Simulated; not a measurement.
# F_i (8-fold void) (−1) in a 54-atom cell of KF (Fm-3m)

Wanted: the geometry of F_i (8-fold void) at charge −1 in KF (Fm-3m), and the states that it brings. We take a cell of 54 host atoms with 1 F put in.

Main program and level: unnamed code; plane-wave PAW DFT, PBEsol and HSE06; relaxation and single points of a defect supercell at fixed charge in a uniform background.

## Step 1: Set-up

The cell holds 55 atoms: 27 K and 28 F. Its edges and angles: a = 11.262 Å, b = 11.262 Å, c = 11.262 Å, α = 60.0°, β = 60.0°, γ = 60.0°. It derives from KF (space group Fm-3m). Nearest the centre at fractional (0.750, 0.750, 0.083): F55 at 0.00 Å, F54 at 2.30 Å, K49 at 2.30 Å, F32 at 2.30 Å, F44 at 2.30 Å, K13 at 2.30 Å, K37 at 2.30 Å, K51 at 2.30 Å. The cell carries charge −1.

As a file:

```xyz
55
Lattice="0.0000 7.9632 7.9632 7.9632 0.0000 7.9632 7.9632 7.9632 0.0000" Properties=species:S:1:pos:R:3 pbc="T T T"
K     0.0000    0.0000    0.0000
F     2.6544    2.6544    2.6544
K     2.6544    2.6544    0.0000
F     5.3088    5.3088    2.6544
K     5.3088    5.3088    0.0000
F     7.9632    7.9632    2.6544
K     2.6544    0.0000    2.6544
F     5.3088    2.6544    5.3088
K     5.3088    2.6544    2.6544
F     7.9632    5.3088    5.3088
K     7.9632    5.3088    2.6544
F    10.6177    7.9632    5.3088
K     5.3088    0.0000    5.3088
F     7.9632    2.6544    7.9632
K     7.9632    2.6544    5.3088
F    10.6177    5.3088    7.9632
K    10.6177    5.3088    5.3088
F    13.2721    7.9632    7.9632
K     0.0000    2.6544    2.6544
F     2.6544    5.3088    5.3088
K     2.6544    5.3088    2.6544
F     5.3088    7.9632    5.3088
K     5.3088    7.9632    2.6544
F     7.9632   10.6177    5.3088
K     2.6544    2.6544    5.3088
F     5.3088    5.3088    7.9632
K     5.3088    5.3088    5.3088
F     7.9632    7.9632    7.9632
K     7.9632    7.9632    5.3088
F    10.6177   10.6177    7.9632
K     5.3088    2.6544    7.9632
F     7.9632    5.3088   10.6177
K     7.9632    5.3088    7.9632
F    10.6177    7.9632   10.6177
K    10.6177    7.9632    7.9632
F    13.2721   10.6177   10.6177
K     0.0000    5.3088    5.3088
F     2.6544    7.9632    7.9632
K     2.6544    7.9632    5.3088
F     5.3088   10.6177    7.9632
K     5.3088   10.6177    5.3088
F     7.9632   13.2721    7.9632
K     2.6544    5.3088    7.9632
F     5.3088    7.9632   10.6177
K     5.3088    7.9632    7.9632
F     7.9632   10.6177   10.6177
K     7.9632   10.6177    7.9632
F    10.6177   13.2721   10.6177
K     5.3088    5.3088   10.6177
F     7.9632    7.9632   13.2721
K     7.9632    7.9632   10.6177
F    10.6177   10.6177   13.2721
K    10.6177   10.6177   10.6177
F    13.2721   13.2721   13.2721
F     6.6360    6.6360   11.9449
```

Known beforehand: the electronic dielectric constant, 2.02, and the static one, 6.21, from a response run on this crystal (DFPT, PBEsol) at that run's own cell.

The cell's shortest repeat is 11.3 Å.

## Step 2: Geometry, PBEsol

Each atom starts 0.05 Å or so off its site in a random direction: a symmetric start keeps its symmetry, and would miss off-centre moves and Jahn–Teller distortions. Forces are taken at one point at (¼, ¼, ¼). The cell holds 1 electron more than the neutral one, with a uniform background that keeps it neutral on the whole.

qm1.relax/input.yaml reads:

```yaml
crystal:
  lattice:
    - [0.0, 2.6544134, 2.6544134]
    - [2.6544134, 0.0, 2.6544134]
    - [2.6544134, 2.6544134, 0.0]
  atoms:
    - { symbol: K, position: [0.0, 0.0, 0.0] }
    - { symbol: F, position: [0.5, 0.5, 0.5] }
  supercell: [3, 3, 3]
  defects: [{ interstitial: { symbol: F, position: [0.75, 0.75, 0.083333] } }]
total_charge: -1
basis:
  ecutwfc: 420
  xc_grid: 2
hamiltonian:
  xc: pbesol
  pseudopotentials: { kind: paw, paw: { folder: soft_1 }, xc_functional: pbe }
kpoints:
  mp_grid: { grid: [1, 1, 1], shift: [0.25, 0.25, 0.25] }
scf:
  occupations: { method: fixed }
  max_iter: 60
output:
  forces: true
  charged_corrections:
    epsilon: 2.02
    static_epsilon: 6.21
    defect_position: [0.75, 0.75, 0.083333]
relax:
  f_tol: 0.02
  max_steps: 60
  random_displacement: { amplitude: 0.05, seed: 998 }
checkpoint:
  write: "../qm1.relax.run"
  compress: false
  write_wavefunctions: true
  write_every: 100000
```

Command:

```sh
$ dft run input.yaml --threads 4 --pin off --max-ram 14131MiB --backend cpu --events-out ev --progress --plain --runs-dir out
```

Numbers of over 12 decimals in the logs are rounded to 6 here.

The program printed:

```text
[... repeated set-up lines and file paths are left out, and long positions are rounded to six places ...]
Engine: dft, aarch64-unknown-linux-gnu
Pseudopotentials: kind: paw
Pseudopotential: K, paw, valence charge 9, recommended cutoff 420 eV (normal), soft_1/K.paw
Pseudopotential: F, paw, valence charge 7, recommended cutoff 420 eV (normal), soft_1/F.paw
Functional definition: PBEsol
  exchange = pbesol_x
  correlation = pbesol_c
Crystal: 55 atoms, lattice volume = 1009.949 Å³
Basis set: ecut = 420 eV, 19795 PW (Γ), exchange–correlation on 160×160×160 points (8 copies of the dense FFT grid, shifted against one another)
Bands: 275, of which v1, the nominal top of the filled ones, is band 220 counted from 1 (219 counted from 0)
Symmetry: 1 space group operations
k-points: 1
Non-local potential: K, projectors of the file, l = 0: 3, l = 1: 2, l = 2: 2
Non-local potential: F, projectors of the file, l = 0: 2, l = 1: 2, l = 2: 1
PAW form: soft (Blöchl's): semilocal exchange-correlation on the pseudo side does not see the compensation charge
PAW frozen core: K, regenerated for the run's functional, and the local potential with it (the file was generated under x = pbe(κ = 0.804, μ = 0.219515), c = pbe(β = 0.066725))
PAW frozen core: F, regenerated for the run's functional, and the local potential with it (the file was generated under x = pbe(κ = 0.804, μ = 0.219515), c = pbe(β = 0.066725))
PAW one-centre angular grid: K, 110 points (default); XC on 64 Gauss nodes
PAW one-centre angular grid: F, 110 points (default); XC on 64 Gauss nodes
Initial density: superposition of atomic densities (chi_scale 0.1, normalization cell, long waves kept (reshape's long-wave potential 0.38 eV rms))
Initial wavefunctions: pseudopotential atomic-orbital guess
Functional: x = pbesol(κ = 0.804, μ = 0.123457), c = pbesol(β = 0.046)
SCF iter   1: F=—  HF=-63504.013416 eV  |F-HF|=—  |Δ(HF+E_count)|=         —  Δρ=2.26e-1  dr2=4.77e2  ethr=3.10e-3  ⟨swp⟩=7.0  Hψ=805  notcnv=0  defer=52
preconditioner: auto → Resta (q_TF=auto, 2.375 Å⁻¹)  ε∞=3.4  [insulator: Δε(μ)=0.014 eV  Ē_g=14.902 eV  n_scr=258 (ndim 8)  ℏωp=23.0 eV  f_vac=0.000  ε∞_Penn≈3.4]
SCF iter   2: F=—  HF=-63430.762687 eV  |F-HF|=—  |Δ(HF+E_count)|=    7.33e1  Δρ=1.19e-1  dr2=8.05e1  ethr=3.10e-3  ⟨swp⟩=4.0  Hψ=609  notcnv=0  defer=53
SCF iter   3: F=—  HF=-63410.332197 eV  |F-HF|=—  |Δ(HF+E_count)|=    2.04e1  Δρ=3.24e-2  dr2=9.56e0  ethr=3.10e-3  ⟨swp⟩=3.0  Hψ=495  notcnv=0  defer=50
SCF iter   4: F=—  HF=-63409.104373 eV  |F-HF|=—  |Δ(HF+E_count)|=    1.23e0  Δρ=1.84e-2  dr2=2.28e0  ethr=2.17e-3  ⟨swp⟩=3.0  Hψ=474  notcnv=0  defer=53
SCF iter   5: F=—  HF=-63408.777164 eV  |F-HF|=—  |Δ(HF+E_count)|=   3.27e-1  Δρ=7.06e-3  dr2=3.67e-1  ethr=5.18e-4  ⟨swp⟩=3.0  Hψ=469  notcnv=0  defer=53
SCF iter   6: F=—  HF=-63408.784791 eV  |F-HF|=—  |Δ(HF+E_count)|=   7.63e-3  Δρ=1.46e-3  dr2=1.71e-2  ethr=8.34e-5  ⟨swp⟩=2.0  Hψ=462  notcnv=0  defer=53
SCF iter   7: F=—  HF=-63408.815113 eV  |F-HF|=—  |Δ(HF+E_count)|=   3.03e-2  Δρ=4.31e-4  dr2=1.60e-3  ethr=3.89e-6  ⟨swp⟩=3.0  Hψ=399  notcnv=0  defer=53
SCF iter   8: F=—  HF=-63408.819437 eV  |F-HF|=—  |Δ(HF+E_count)|=   4.32e-3  Δρ=3.31e-4  dr2=6.89e-4  ethr=3.64e-7  ⟨swp⟩=2.0  Hψ=470  notcnv=0  defer=53
SCF iter   9: F=—  HF=-63408.819608 eV  |F-HF|=—  |Δ(HF+E_count)|=   1.71e-4  Δρ=5.22e-5  dr2=2.58e-5  ethr=1.57e-7  ⟨swp⟩=2.0  Hψ=397  notcnv=0  defer=53
SCF iter  10: F=-63408.819667 eV  HF=-63408.819664 eV  |F-HF|=2.53e-6  |Δ(HF+E_count)|=   5.60e-5  Δρ=1.52e-5  dr2=2.06e-6  ethr=2.27e-9  ⟨swp⟩=3.0  Hψ=712  notcnv=0
SCF 1 converged in 10 iterations: F = -63408.819667 eV  dr2 = 2.06e-6
  greatest PAW one-centre occupation: 0.987 electrons in one spin orbital (limit 2), on the K atom at site 12 (counted from 0), in its partial waves of l = 0
relax step   1: F+E_penalty+E_count = -63408.81966694 eV  Δ(F+E_penalty+E_count) = +0.000e0 eV  max|allowed force component| = 1.309e0 eV/Å  Δτ_max = 0.0000 Å  (10 SCF iters, dr2 threshold 1.00e-5 eV, accepted)
[... the SCF cycles and remarks between the steps are left out from here to the last step ...]
relax step   2: F+E_penalty+E_count = -63410.05554384 eV  Δ(F+E_penalty+E_count) = -1.236e0 eV  max|allowed force component| = 5.385e-1 eV/Å  Δτ_max = 0.1976 Å  (6 SCF iters, dr2 threshold 1.00e-4 eV, accepted)
relax step   3: F+E_penalty+E_count = -63410.47051924 eV  Δ(F+E_penalty+E_count) = -4.150e-1 eV  max|allowed force component| = 1.588e-1 eV/Å  Δτ_max = 0.1947 Å  (7 SCF iters, dr2 threshold 1.81e-5 eV, accepted)
relax step   4: F+E_penalty+E_count = -63410.50877265 eV  Δ(F+E_penalty+E_count) = -3.825e-2 eV  max|allowed force component| = 5.752e-3 eV/Å  Δτ_max = 0.0611 Å  (6 SCF iters, dr2 threshold 2.19e-6 eV, accepted)
iter 1 solved again at ethr=4.87e-10 eV; its pass at ethr=3.10e-3 eV (dr2=2.14e-6 eV) is discarded
SCF iter   1: F=—  HF=-63410.508788 eV  |F-HF|=—  |Δ(HF+E_count)|=         —  Δρ=1.68e-5  dr2=2.14e-6  ethr=4.87e-10  ⟨swp⟩=1.0  Hψ=671  notcnv=0  defer=50
SCF iter   2: F=—  HF=-63410.508773 eV  |F-HF|=—  |Δ(HF+E_count)|=   1.46e-5  Δρ=5.81e-6  dr2=4.60e-7  ethr=4.87e-10  ⟨swp⟩=2.0  Hψ=422  notcnv=0  defer=50
SCF iter   3: F=—  HF=-63410.508773 eV  |F-HF|=—  |Δ(HF+E_count)|=   1.94e-7  Δρ=3.20e-6  dr2=1.94e-7  ethr=2.27e-11  ⟨swp⟩=4.0  Hψ=701  notcnv=0
SCF iter   4: F=-63410.508774 eV  HF=-63410.508774 eV  |F-HF|=1.32e-9  |Δ(HF+E_count)|=   2.32e-7  Δρ=7.09e-7  dr2=2.72e-9  ethr=2.27e-11  ⟨swp⟩=3.0  Hψ=719  notcnv=0
SCF 5 converged in 4 iterations: F = -63410.508774 eV  dr2 = 2.72e-9
relax step   5: F+E_penalty+E_count = -63410.50877368 eV  Δ(F+E_penalty+E_count) = -1.033e-6 eV  max|allowed force component| = 5.845e-3 eV/Å  Δτ_max = 0.0000 Å  (4 SCF iters, accepted)
NSCF: frozen V_eff on 1 k-points
the search or the solves at the SCF's close seem to have found levels that the self-consistency loop had missed (the run counts 1). By its estimate they hold under 1e-12 electrons; where the run keeps them, the occupations were computed again with them
SCF converged after 4 iterations
Free energy (F): -63410.508774 eV
Harris-Foulkes:  -63410.508774 eV  (|F-HF|=1.32e-9)
Internal energy: -63410.508774 eV  (E = F + TS)
E sigma→0 (E₀):  -63410.508774 eV
Fermi energy:    2.800058 eV
--- Per-component energies (eV) ---
  E_band       = -3321.564081
  E_kinetic    = 12452.107068
  E_local      = -30412.804660  (includes V_loc(G=0)·N_el)
  E_nonlocal   = 2814.271997
  E_hartree    = 10943.471828
  E_xc         = -5777.186462
  E_vxc        = -7229.070438  (∫ρ·V_xc dr)
  E_paw        = -26116.311377  (= ΣΔE_a)
  E_vpaw       = -2833.030323  (= ΣTr[D̂ρ^β])
  E_aug_tail   = 0.019401  (compensation charges beyond the density's cutoff)
  E_ewald      = -27318.177867
  E_core_change = 4.101297  (= ΣΔE_core)
  E_smearing   = -0.000000  (= −TS)
  E_closure    = 0.000000  (closes the sum)
  E_deformation_potential = -13.143890  (in the stress; not in F)
  Σ components = -63410.508774   (vs F -63410.508774, Δ=0.00e0)
--- Forces (eV/Å), atoms counted from 1 ---
  atom   1  K     -0.00033783     0.00056978     0.00201220
  atom   2  F      0.00109013     0.00023068     0.00005642
  [... 10 atoms left out ...]
  atom  13  K      0.00311583    -0.00448611    -0.00352338
  [... 18 atoms left out ...]
  atom  32  F     -0.00506788     0.00007036     0.00230663
  [... 4 atoms left out ...]
  atom  37  K     -0.00584464     0.00478889    -0.00326720
  [... 6 atoms left out ...]
  atom  44  F      0.00491826    -0.00231031     0.00308830
  [... 3 atoms left out ...]
  atom  48  F     -0.00018518     0.00136864    -0.00053988
  atom  49  K      0.00470950     0.00388902     0.00445619
  atom  50  F     -0.00563525    -0.00241896    -0.00310465
  atom  51  K     -0.00335027    -0.00215202     0.00385510
  [... 2 atoms left out ...]
  atom  54  F      0.00439356     0.00430712    -0.00408906
  atom  55  F      0.00295434    -0.00177337    -0.00215329
  max |Σ_I F_I| component: 6.60e-6 eV/Å
--- Charged-cell corrections in eV (Makov–Payne, q = -1.000 e, ε = 6.210) ---
  F (periodic)     = -63410.508774  (uncorrected; the corrections below are reported, never added to it)
  E_corr1          = +0.333762  (monopole, q²α_M/2εL)
  F Makov-Payne    = -63410.175012  (F + E_corr1; no measured alignment; for a localised charge, not one spread in a band: unchecked)
  no potential alignment in this run, which stands beside a crystal: run the host's input off dft write-host-input, and read the two finished runs by dft place-levels (neither reads a slab, a wire or a sheet, whose cell leaves a vacuum)
--- Band table (eV) ---
  k-point 0: bands = ["-24.4637", "-24.4273", "-24.4231", "-24.4227", [... 267 left out ...] "12.1040", "12.1643", "12.3646", "12.3648"]
--- Relaxed structure (5 steps of the walk, 5 accepted, 0 SCFs on fresh bases) ---
  F+E_penalty+E_count = -63410.50877368 eV   max|allowed force component| = 5.845e-3 eV/Å
  atoms:
    - { symbol: K, position: [0.002248, 0.002653, -0.002466] }
    - { symbol: F, position: [0.167783, 0.167964, 0.164794] }
    [... 10 atoms left out ...]
    - { symbol: K, position: [0.004167, 0.665948, -0.002489] }
    [... 18 atoms left out ...]
    - { symbol: F, position: [0.455233, 0.849089, 0.181010] }
    [... 4 atoms left out ...]
    - { symbol: K, position: [0.665622, 0.004031, -0.001858] }
    [... 6 atoms left out ...]
    - { symbol: F, position: [0.848755, 0.455124, 0.180556] }
    [... 3 atoms left out ...]
    - { symbol: F, position: [0.834689, 0.498098, 0.829572] }
    - { symbol: K, position: [0.666228, 0.665930, -0.002418] }
    - { symbol: F, position: [0.848207, 0.849387, 0.181066] }
    - { symbol: K, position: [0.665714, 0.666544, 0.335237] }
    [... 2 atoms left out ...]
    - { symbol: F, position: [0.849019, 0.849001, 0.786402] }
    - { symbol: F, position: [0.750889, 0.750571, 0.081708] }
```

The job ended after 64 s (4 threads of Arm Neoverse V1, shared host; peak memory 1.8 GiB).

Step by step:

```csv
step,energy less that of the first step (eV),largest force component (eV/Å)
1,0.0000,1.3089
2,-1.2359,0.5385
3,-1.6509,0.1588
4,-1.6891,0.0058
5,-1.6891,0.0058
```

The atoms that moved most (Å, from the sites as typed, ahead of the random displacement, the mean shift of all atoms taken out):

```csv
atom,dx,dy,dz,length
F54,-0.245,-0.243,0.242,0.422
F50,0.246,0.239,0.239,0.419
F44,-0.243,0.240,-0.242,0.418
F32,0.244,-0.236,-0.238,0.415
F20,0.042,-0.013,0.013,0.045
F34,0.041,0.012,-0.013,0.045
F12,-0.041,0.012,0.013,0.045
F48,-0.041,-0.013,-0.012,0.045
```

The largest force component ends at 0.0058 eV/Å, within the tolerance of 0.02 eV/Å. The energy fell by 1.69 eV, counted from the randomly displaced start.

Neighbours of F55 at the end:

```csv
atom,distance (Å)
K13,2.329
K49,2.330
K37,2.331
K51,2.331
F54,2.715
F44,2.717
F50,2.717
F32,2.719
```

(Part 1 of 2 ends here.)

[Logs are printed without paths, hosts, clocks, repeated set-up lines and the standing remarks that a program may print on its own settings, such as how far it seeks lower states.]

[Hosts, paths, dates, database ids (printed as entryN), source tags and the programs' standing remarks are cut or masked in the printed files.]

[A defect's name tells the site on which it was built; relaxed atoms can leave that site.]

[For some hosts the program warned that the k-mesh of the response run may be too coarse for force constants and the static dielectric constant; such warnings are not shown here.]
